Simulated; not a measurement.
The crystal is KMgH3 (Pm-3m).

It takes space group Pm-3m (No. 221, cubic). The conventional cell has a = 4.025 Å, b = 4.025 Å, c = 4.025 Å, α = 90.00°, β = 90.00°, γ = 90.00°. Nearest to K lie 12 H at 2.85 Å. Mg has 6 H at 2.01 Å nearest. Nearest to H lie 2 Mg at 2.01 Å and 8 H at 2.85 Å and 4 K at 2.85 Å. Farther neighbours are not listed.

```cif
data_structure
_symmetry_space_group_name_H-M 'P 1'
_symmetry_Int_Tables_number 1
_cell_length_a 4.0250
_cell_length_b 4.0250
_cell_length_c 4.0250
_cell_angle_alpha 90.000
_cell_angle_beta 90.000
_cell_angle_gamma 90.000
_cell_volume 65.21
loop_
_atom_site_label
_atom_site_type_symbol
_atom_site_fract_x
_atom_site_fract_y
_atom_site_fract_z
_atom_site_occupancy
K1 K 0.00000 0.00000 0.00000 1
Mg2 Mg 0.50000 0.50000 0.50000 1
H3 H 0.00000 0.50000 0.50000 1
H4 H 0.50000 0.00000 0.50000 1
H5 H 0.50000 0.50000 0.00000 1
```

The cell and positions come from the Crystallography Open Database and are kept as given unless a step says otherwise. PAW set soft_2, made with PBE.

Gaps computed with an electronic-structure code without a self-energy: LDA 2.06 eV, PBEsol 2.24 eV, PBE 2.45 eV and DDH-PBE0 4.42 eV.

**Question.** Estimate the G0W0@PBE gap with 4×4×4 mesh, 418 empty bands, screening to 200 eV, default PAW files.

About 4.58 eV: on its mesh the run moves the gap from 2.45 eV by +2.13 eV. Among the scalar-relativistic levels given, DDH-PBE0 is nearest (−0.16 eV). Bands and cutoff are finite, so the gap is not at the basis limit. The miss can reach some tenths of an eV and take either sign; the mesh is an error of its own. The 4×4×4 mesh is coarse for this cell (its supercell is 16 Å along the shortest edge). The RPA ε∞ on it, from the PBE start, is 3.27; such meshes misread the long-range screening, most where the gap is narrow. This is the ideal cubic cell; many perovskites, halides above all, are cubic only on average, and local tilts or off-centring can widen the gap.

Wall times in the study that this comes from, which may hold more runs than are used here (KMgH3, 5 atoms, cutoff 420 eV), all on 1 × NVIDIA H100 80GB HBM3 (shared by up to 3 runs) with 3 threads of AMD EPYC 7R13 (Zen 3), shared host:

| run | level | k-mesh | empty bands | screening cutoff | frequencies | wall time |
| --- | --- | --- | --- | --- | --- | --- |
| SCF and bands | PBE | 6×6×6 | – | – | – | 2.2 s |
| G0W0 | PBE | 4×4×4 | 418 | 200 eV | contour deformation | 7.5 s |
| SCF and bands | LDA | 6×6×6 | – | – | – | 4.9 s |
| SCF and bands | PBEsol | 6×6×6 | – | – | – | 5.9 s |
| SCF and bands | dielectric-dependent PBE0 | 4×4×4 | – | – | – | 8.7 s |

[Paths, hosts, dates, memory and timing lines, banners, echoed tables and standing remarks are left out of the program output.]

[Logs are printed without paths, hosts, clocks, repeated set-up lines and the standing remarks that a program may print on its own settings, such as how far it seeks lower states.]

[Runs of the session that timed out or met a known fault of the program may be left out.]

[Cells called generated may have been cut or substituted from an entry of the Crystallography Open Database or the Materials Project.]

[Hosts, paths, dates, database ids (printed as entryN), source tags and the programs' standing remarks are cut or masked in the printed files.]
